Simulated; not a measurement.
**S_i (6-fold void) (0) in a 72-atom cell of CdS (P6_3mc)**

How does the lattice of CdS (P6_3mc) respond to S_i (6-fold void) at charge 0, and which states lie at the filling edge? The model is a cell of 72 host atoms with 1 S put in.

Calculated with an electronic-structure code; plane-wave PAW DFT, r2SCAN; relaxation and single points of a defect supercell.

## (1) The structure

The cell holds 73 atoms: 36 Cd and 37 S. Its edges and angles: a = 12.492 Å, b = 12.492 Å, c = 13.535 Å, α = 90.0°, β = 90.0°, γ = 120.0°. It derives from CdS (space group P6_3mc). Nearest the centre at fractional (0.279, 0.721, 0.094): S73 at 0.00 Å, S23 at 2.44 Å, Cd17 at 2.44 Å, Cd10 at 2.44 Å, Cd42 at 2.44 Å, S12 at 2.44 Å, S44 at 2.44 Å, S15 at 3.80 Å.

As a file:

```xyz
73
Lattice="12.4917 0.0000 0.0000 -6.2458 10.8181 0.0000 0.0000 0.0000 13.5350" Properties=species:S:1:pos:R:3 pbc="T T T"
Cd    2.0819    1.2020    3.3845
Cd    0.0000    2.4040    0.0007
S     2.0819    1.2020    5.9344
S     0.0000    2.4040    2.5506
Cd    2.0819    1.2020   10.1520
Cd    0.0000    2.4040    6.7682
S     2.0819    1.2020   12.7019
S     0.0000    2.4040    9.3181
Cd    0.0000    4.8080    3.3845
Cd   -2.0819    6.0101    0.0007
S     0.0000    4.8080    5.9344
S    -2.0819    6.0101    2.5506
Cd    0.0000    4.8080   10.1520
Cd   -2.0819    6.0101    6.7682
S     0.0000    4.8080   12.7019
S    -2.0819    6.0101    9.3181
Cd   -2.0819    8.4141    3.3845
Cd   -4.1639    9.6161    0.0007
S    -2.0819    8.4141    5.9344
S    -4.1639    9.6161    2.5506
Cd   -2.0819    8.4141   10.1520
Cd   -4.1639    9.6161    6.7682
S    -2.0819    8.4141   12.7019
S    -4.1639    9.6161    9.3181
Cd    6.2458    1.2020    3.3845
Cd    4.1639    2.4040    0.0007
S     6.2458    1.2020    5.9344
S     4.1639    2.4040    2.5506
Cd    6.2458    1.2020   10.1520
Cd    4.1639    2.4040    6.7682
S     6.2458    1.2020   12.7019
S     4.1639    2.4040    9.3181
Cd    4.1639    4.8080    3.3845
Cd    2.0819    6.0101    0.0007
S     4.1639    4.8080    5.9344
S     2.0819    6.0101    2.5506
Cd    4.1639    4.8080   10.1520
Cd    2.0819    6.0101    6.7682
S     4.1639    4.8080   12.7019
S     2.0819    6.0101    9.3181
Cd    2.0819    8.4141    3.3845
Cd    0.0000    9.6161    0.0007
S     2.0819    8.4141    5.9344
S     0.0000    9.6161    2.5506
Cd    2.0819    8.4141   10.1520
Cd    0.0000    9.6161    6.7682
S     2.0819    8.4141   12.7019
S     0.0000    9.6161    9.3181
Cd   10.4097    1.2020    3.3845
Cd    8.3278    2.4040    0.0007
S    10.4097    1.2020    5.9344
S     8.3278    2.4040    2.5506
Cd   10.4097    1.2020   10.1520
Cd    8.3278    2.4040    6.7682
S    10.4097    1.2020   12.7019
S     8.3278    2.4040    9.3181
Cd    8.3278    4.8080    3.3845
Cd    6.2458    6.0101    0.0007
S     8.3278    4.8080    5.9344
S     6.2458    6.0101    2.5506
Cd    8.3278    4.8080   10.1520
Cd    6.2458    6.0101    6.7682
S     8.3278    4.8080   12.7019
S     6.2458    6.0101    9.3181
Cd    6.2458    8.4141    3.3845
Cd    4.1639    9.6161    0.0007
S     6.2458    8.4141    5.9344
S     4.1639    9.6161    2.5506
Cd    6.2458    8.4141   10.1520
Cd    4.1639    9.6161    6.7682
S     6.2458    8.4141   12.7019
S     4.1639    9.6161    9.3181
S    -1.0196    7.8007    1.2757
```

Known beforehand: the electronic dielectric constant, (6.29, 6.29, 6.38), and the static one, (9.82, 9.82, 10.49), computed on the host (DFPT, PBEsol, on the r2SCAN cell), and a cell off the functional's own equilibrium shifts the ionic part.

The cell's shortest repeat is 12.5 Å.

## (2) Relaxing the atoms, r2SCAN

Random displacements of about 0.05 Å break the site symmetry at the start, so that the relaxation can reach a distorted minimum if there is one. Forces are taken at one point at (¼, ¼, ¼).

File q0.relax/input.yaml:

```yaml
crystal:
  lattice:
    - [4.16389271, -3.0e-08, 0.0]
    - [-2.08194633, 3.60603688, 0.0]
    - [0.0, 0.0, 6.76750797]
  atoms:
    - { symbol: Cd, position: [0.66666667, 0.33333333, 0.50010522] }
    - { symbol: Cd, position: [0.33333333, 0.66666667, 0.00010522] }
    - { symbol: S, position: [0.66666667, 0.33333333, 0.87689478] }
    - { symbol: S, position: [0.33333333, 0.66666667, 0.37689478] }
  supercell: [3, 3, 2]
  defects:
    - { interstitial: { symbol: S, position: [0.278919, 0.721081, 0.09425] } }
basis:
  ecutwfc: 500
  xc_grid: 2
hamiltonian:
  xc: r2scan
  pseudopotentials: { kind: paw, paw: { folder: soft_1 } }
kpoints:
  mp_grid: { grid: [1, 1, 1], shift: [0.25, 0.25, 0.25] }
scf:
  occupations: { method: fixed }
  max_iter: 80
output:
  forces: true
  charged_corrections: { epsilon: [6.29, 6.29, 6.38], static_epsilon: [9.82, 9.82, 10.49] }
relax:
  f_tol: 0.02
  max_steps: 80
  random_displacement: { amplitude: 0.05, seed: 3591 }
checkpoint:
  write: "../q0.relax.run"
  compress: false
  write_wavefunctions: true
  write_every: 100000
```

On the command line:

```
$ dft run input.yaml --threads 32 --pin off --max-ram 56524MiB --backend cuda --events-out ev --progress --plain --runs-dir out --max-vram 78GiB
```

What it wrote:

```text
[... repeated set-up lines and file paths are left out, and long positions are rounded to six places ...]
Engine: dft, aarch64-unknown-linux-gnu
[...]
Pseudopotential: Cd, paw, valence charge 20, recommended cutoff 500 eV (meta_gga), soft_1/Cd.paw
Pseudopotential: S, paw, valence charge 6, recommended cutoff 500 eV (meta_gga), soft_1/S.paw
Functional definition: r2SCAN
[...]
Crystal: 73 atoms, lattice volume = 1829.073 Å³
Basis set: ecut = 500 eV, 46549 PW (Γ), exchange–correlation on 192×192×200 points (8 copies of the dense FFT grid, shifted against one another)
Bands: 566, of which v1, the nominal top of the filled ones, is band 471 counted from 1 (470 counted from 0)
[...]
k-points: 1
[...]
Functional: x = r2scan, c = r2scan; τ floored in thin density (d = 2e-4 eV/Å³)
[...]
SCF 1 converged in 11 iterations: F = -331224.742440 eV  dr2 = 6.69e-7
[...]
relax step   1: F+E_penalty+E_count = -331224.74244031 eV  Δ(F+E_penalty+E_count) = +0.000e0 eV  max|allowed force component| = 2.638e0 eV/Å  Δτ_max = 0.0000 Å  (11 SCF iters, dr2 threshold 1.00e-5 eV [...]
[... the SCF cycles and remarks between the steps are left out from here to the last step ...]
relax step   9: F+E_penalty+E_count = -331229.33201337 eV  Δ(F+E_penalty+E_count) = -1.046e-2 eV  max|allowed force component| = 3.158e-2 eV/Å  Δτ_max = 0.0817 Å  (8 SCF iters, accepted)
relax step  10: F+E_penalty+E_count = -331229.33283045 eV  Δ(F+E_penalty+E_count) = -8.171e-4 eV  max|allowed force component| = 3.278e-2 eV/Å  Δτ_max = 0.0574 Å  (7 SCF iters, accepted)
[...]
relax step  11: F+E_penalty+E_count = -331229.33367638 eV  Δ(F+E_penalty+E_count) = -8.459e-4 eV  max|allowed force component| = 4.569e-3 eV/Å  Δτ_max = 0.0279 Å  (7 SCF iters, accepted)
[...]
SCF converged after 2 iterations
[...]
```

It took 15 s on 1 × NVIDIA GB200 with 32 threads of Arm Neoverse V2, shared host; peak memory 2.8 GiB.

Step by step:

```tsv
step	energy less that of the first step (eV)	largest force component (eV/Å)
1	0.0000	2.6376
2	-2.4914	2.3610
3	-3.2011	1.7770
4	-3.6853	1.0994
5	-4.1122	0.9263
6	-4.3751	0.3698
7	-4.5201	0.2423
8	-4.5791	0.0645
9	-4.5896	0.0316
10	-4.5904	0.0328
11	-4.5912	0.0046
```

The atoms that moved most (Å, from the sites as typed, ahead of the random displacement, the mean shift of all atoms taken out):

```tsv
atom	dx	dy	dz	length
S73	-0.634	0.402	-1.159	1.381
S23	-0.569	0.647	-0.642	1.075
Cd42	0.346	0.112	0.247	0.440
Cd21	0.025	-0.078	-0.420	0.428
Cd18	-0.348	0.207	0.080	0.412
Cd10	0.019	-0.285	0.174	0.335
S44	0.158	0.047	0.232	0.285
S12	0.039	-0.122	0.174	0.216
```

The largest force component ends at 0.0046 eV/Å, within the tolerance of 0.02 eV/Å. The energy fell by 4.59 eV, counted from the randomly displaced start.

Neighbours of S73 at the end:

```tsv
atom	distance (Å)
S23	2.066
Cd10	2.512
Cd42	2.519
Cd17	3.101
Cd18	3.285
S12	3.508
S44	3.539
S20	3.797
```

Among the atoms that came to bonding distance: S23–S73 2.07 Å (from 2.44).

## (3) Single point on the relaxed structure

The relaxed structure is kept and the sampling changed to a 2×2×2 shifted mesh. This run also reports how far each state near the gap is spread.

The sampling is now a 2×2×2 shifted mesh.

File q0.point/input.yaml:

```yaml
crystal:
  checkpoint: "../q0.relax.run"
  host: checkpoint
basis:
  ecutwfc: 500
  xc_grid: 2
hamiltonian:
  xc: r2scan
  pseudopotentials: { kind: paw, paw: { folder: soft_1 } }
kpoints:
  mp_grid: { grid: [2, 2, 2], shift: [0.5, 0.5, 0.5] }
scf:
  occupations: { method: fermi_dirac, width: 0.01 }
  max_iter: 80
output:
  forces: true
  eigenvalues: true
  charged_corrections:
    epsilon: [6.29, 6.29, 6.38]
    static_epsilon: [9.82, 9.82, 10.49]
    defect_position: [0.278919, 0.721081, 0.09425]
  eigenstates: { localisation: true }
  populations: true
  band_densities: [{ bands: [v1, v1] }, { bands: [c1, c1] }]
  write_density: true
  write_potential: true
  volumetric_format: npy
  elf: true
checkpoint:
  read: "../q0.relax.run"
  write: "../q0.point.run"
  compress: false
  write_wavefunctions: false
  write_every: 100000
```

What it wrote:

```text
crystal.checkpoint: the structure is that of <dir>, a `relax` run, at its step 11: its result, under r2scan at a charge of 0 e; 73 atoms read, 0 with a starting moment; crystal.structure_sha256 for th [...]
[...]
Crystal: 73 atoms, lattice volume = 1829.073 Å³
Basis set: ecut = 500 eV, 46549 PW (Γ), exchange–correlation on 192×192×200 points (8 copies of the dense FFT grid, shifted against one another)
Bands: 566, of which v1, the nominal top of the filled ones, is band 471 counted from 1 (470 counted from 0)
[...]
k-points: 4 of 8 (time reversal used)
[...]
SCF iter   2: F=—  HF=-331228.561210 eV  |F-HF|=—  |Δ(HF+E_count)|=   6.79e-3  Δρ=4.05e-4  dr2=2.67e-3  dr2_τ=5.04e-5  ethr=9.67e-7  ⟨swp⟩=2.0  Hψ=2464  notcnv=0
[...]
SCF iter   5: F=—  HF=-331228.575420 eV  |F-HF|=—  |Δ(HF+E_count)|=   4.20e-6  Δρ=9.61e-6  dr2=1.32e-6  dr2_τ=4.81e-8  ethr=9.90e-10  ⟨swp⟩=2.0  Hψ=3620  notcnv=0
SCF iter   6: F=-331228.575420 eV  HF=-331228.575420 eV  |F-HF|=7.57e-9  |Δ(HF+E_count)|=   7.42e-8  Δρ=2.21e-6  dr2=9.61e-8  dr2_τ=7.18e-9  ethr=1.06e-11  ⟨swp⟩=14.2  Hψ=20842  notcnv=0
SCF 1 converged in 6 iterations: F = -331228.575420 eV  dr2 = 9.61e-8
[...]
SCF converged after 6 iterations
Free energy (F): -331228.575420 eV
[...]
--- Löwdin populations: 73 sites ---
[...]
spilling = 0.007122 (of n_electrons = 942.000000)
--- Band densities, each state counted as filled ---
[...]
```

Wall time 7.6 s (1 × NVIDIA GB200 with 32 threads); peak memory 4.3 GiB; 84 s of CPU time.

Under r2SCAN at a 2×2×2 shifted mesh the largest force component on this structure is 0.03 eV/Å.

From eigenstates.tsv, first k-point; energies on the run's zero. The participation number counts the atoms that a state is spread over, of 73; bands count from 0.

```tsv
spin	band	energy (eV)	occupation	participation	largest share on	share
both	465	5.998	2.00	46.6	S72	0.04
both	466	6.024	2.00	46.1	S7	0.05
both	467	6.145	2.00	49.4	S28	0.03
both	468	6.194	2.00	50.2	S35	0.03
both	469	6.765	2.00	5.3	S73	0.36
both	470	6.833	2.00	4.0	S23	0.45
both	471	9.135	0.00	71.4	Cd61	0.02
both	472	9.656	0.00	64.3	S23	0.03
both	473	9.716	0.00	67.5	Cd29	0.03
both	474	9.930	0.00	64.4	S73	0.03
both	475	10.166	0.00	33.4	S73	0.10
```

Under r2SCAN at the first k-point of a 2×2×2 shifted mesh, the highest filled state is spread over 4 of 73 atoms, and the lowest empty one, 2.30 eV above it, is spread over 71 of 73 atoms.

## (4) What came out

```json
{"charge": "0", "total moment": "none, the run has no spin polarisation", "energy gained in the first finished relaxation of this state as set up": "4.59 eV, from the start as set up", "largest displacement from the places given at the start": "1.38 Å", "neighbours of S73": "S 2.07, Cd 2.51, Cd 2.52, Cd 3.10, Cd 3.29, S 3.51, S 3.54 Å", "highest filled state at the first k-point": "spread over 4 of 73 atoms", "lowest empty state at the first k-point": "2.30 eV above it, spread over 71 of 73 atoms"}
```

What this shows: At charge 0 the cell relaxes by 4.59 eV from its start (a figure that depends in part on that start) in its first finished relaxation; after the last one (r2SCAN) atoms stand up to 1.38 Å from the places given at the start; at the first k-point the highest filled state is spread over 4 of 73 atoms and the lowest empty one lies 2.30 eV above it. The energy fell by 4.591 eV from the randomly displaced start; against the sites as typed, S73 ends farthest off, by 1.38 Å, once the mean shift is taken out. S73 ends 1.38 Å from where it was put, so the defect's name tells the start alone. Keep in mind: r2SCAN makes the gap too small and tends to spread out bound carriers; spin–orbit coupling, which can matter with heavy atoms, is left out.

[Logs are printed without paths, hosts, clocks, repeated set-up lines and the standing remarks that a program may print on its own settings, such as how far it seeks lower states.]

[Hosts, paths, dates, database ids (printed as entryN), source tags and the programs' standing remarks are cut or masked in the printed files.]

[A defect's name tells the site on which it was built; relaxed atoms can leave that site.]

[For some hosts the program warned that the k-mesh of the response run may be too coarse for force constants and the static dielectric constant; such warnings are not shown here.]
